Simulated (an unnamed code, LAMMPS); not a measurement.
# Settings and their price: glassy 79TiO2-21SiO2 (mol %) (99 atoms)

Density of this cell: 2.82 g/cm³. The cell holds 99 atoms: 26 Ti, 7 Si and 66 O. Cell: a = 11.376 Å, b = 11.376 Å, c = 11.376 Å, α = 90.0°, β = 90.0°, γ = 90.0°. 99 atoms (26 Ti, 7 Si, 66 O) placed at random at 3.23 g/cm³, melted at 4000 K for 10 ps at fixed volume with the Morse and Coulomb pair potential with partial charges (Pedone, Malavasi, Menziani, Cormack and Segre, J. Phys. Chem. B 110, 11780 (2006)). Quenched from 4000 K to 300 K at 50 K/ps and fixed volume, held 10 ps at zero pressure.

Geometry: as in the input.

Reference run: Kohn-Sham DFT, PBE, PAW (set soft_2), plane waves (unnamed code), cutoff 420 eV, Γ point, gaussian smearing of 0.025 eV.

| Quantity | Value |
| --- | --- |
| r.m.s. force component | 1.043 eV/Å |
| pressure | 7.579 GPa |
| gap (highest filled to lowest empty level) | 2.743 eV |
| SCF cycles | 12 |
| time | 20 s on 4 threads of AMD EPYC 9R14 (Zen 4), shared host |

Q: Estimate how much each variant changes the results, and its time and memory.
- accuracy high
- cutoff 500 eV
- charge +1 (spin polarised)
- r2SCAN+rVV10 (500 eV)
- functional HSE06
- support functions low
- support functions medium
- own harder PAW set (930 eV)
- scf.eigensolver.kind = "davidson", scf.occupations.method = "tetrahedron" and scf.occupations.width removed

Each row is set against the plane-wave reference (Kohn-Sham DFT, PBE, PAW (set soft_2), plane waves; r.m.s. force component 1.04 eV/Å). Energies are set beside the reference only for runs with its functional, potentials and electron count. The program adds a Pulay correction for the finite basis to its stress, so pressure follows the cutoff otherwise than in a code without one. Times are for 4 threads of AMD EPYC 9R14 (Zen 4), shared host. The reference's time includes ELF and grids, which some other runs skip.

```csv
run,"Δ force, r.m.s. (meV/Å)",share of r.m.s. force (%),Δ energy (meV/atom),Δ pressure (GPa),Δ gap (eV),cycles,time,host memory (GiB)
reference,-,-,-,-,-,12,20 s,2.2
accuracy high,0.021,0.002,0,0,0,16,23 s,2.4
cutoff 500 eV,0.804,0.0771,-3.81,0.0053,0,12,25 s,2.8
charge +1 (spin polarised),112,10.8,-,-,-,31,75 s,3.8
r2SCAN+rVV10 (500 eV),87.2,8.35,-,-4.10,0.349,13,2.3 min,5.5
functional HSE06,153,14.7,-,-4.76,1.57,26,6.2 min,5.7
support functions low,1.47,0.141,-5.66,-0.0154,-6.0e-4,14,3 min,5.0
support functions medium,1.47,0.141,-5.66,-0.0153,-3.0e-4,15,3.1 min,5.0
own harder PAW set (930 eV),5.25,0.503,-,-0.0692,-0.0047,17,58 s,6.3
"scf.eigensolver.kind = "davidson", scf.occupations.method = "tetrahedron" and scf.occupations.width removed",0.017,0.0016,0,0,0,12,36 s,2.4
```

Among the changes of functional, dispersion, potentials or spin set against this reference, functional HSE06 moves the forces most, by 153 meV/Å r.m.s. (15 %). Among numerical settings the force difference runs from 0.017 meV/Å (scf.eigensolver.kind = "davidson", scf.occupations.method = "tetrahedron" and scf.occupations.width removed) to 1.5 meV/Å (support functions low). At 99 atoms the fastest of the runs at a preset level, support functions low, takes roughly 9.3 times the time of plane waves (whose run also made extra analyses, so the like-for-like ratio is larger), in 14 SCF cycles against 12. Differences between support functions and plane waves include what basis error the plane-wave run still has. The gap changes by +1.57 eV with HSE06. 

[Logs are printed without paths, hosts, clocks, repeated set-up lines and the standing remarks that a program may print on its own settings, such as how far it seeks lower states.]

[Hosts, paths, dates, database ids (printed as entryN), source tags and the programs' standing remarks are cut or masked in the printed files.]
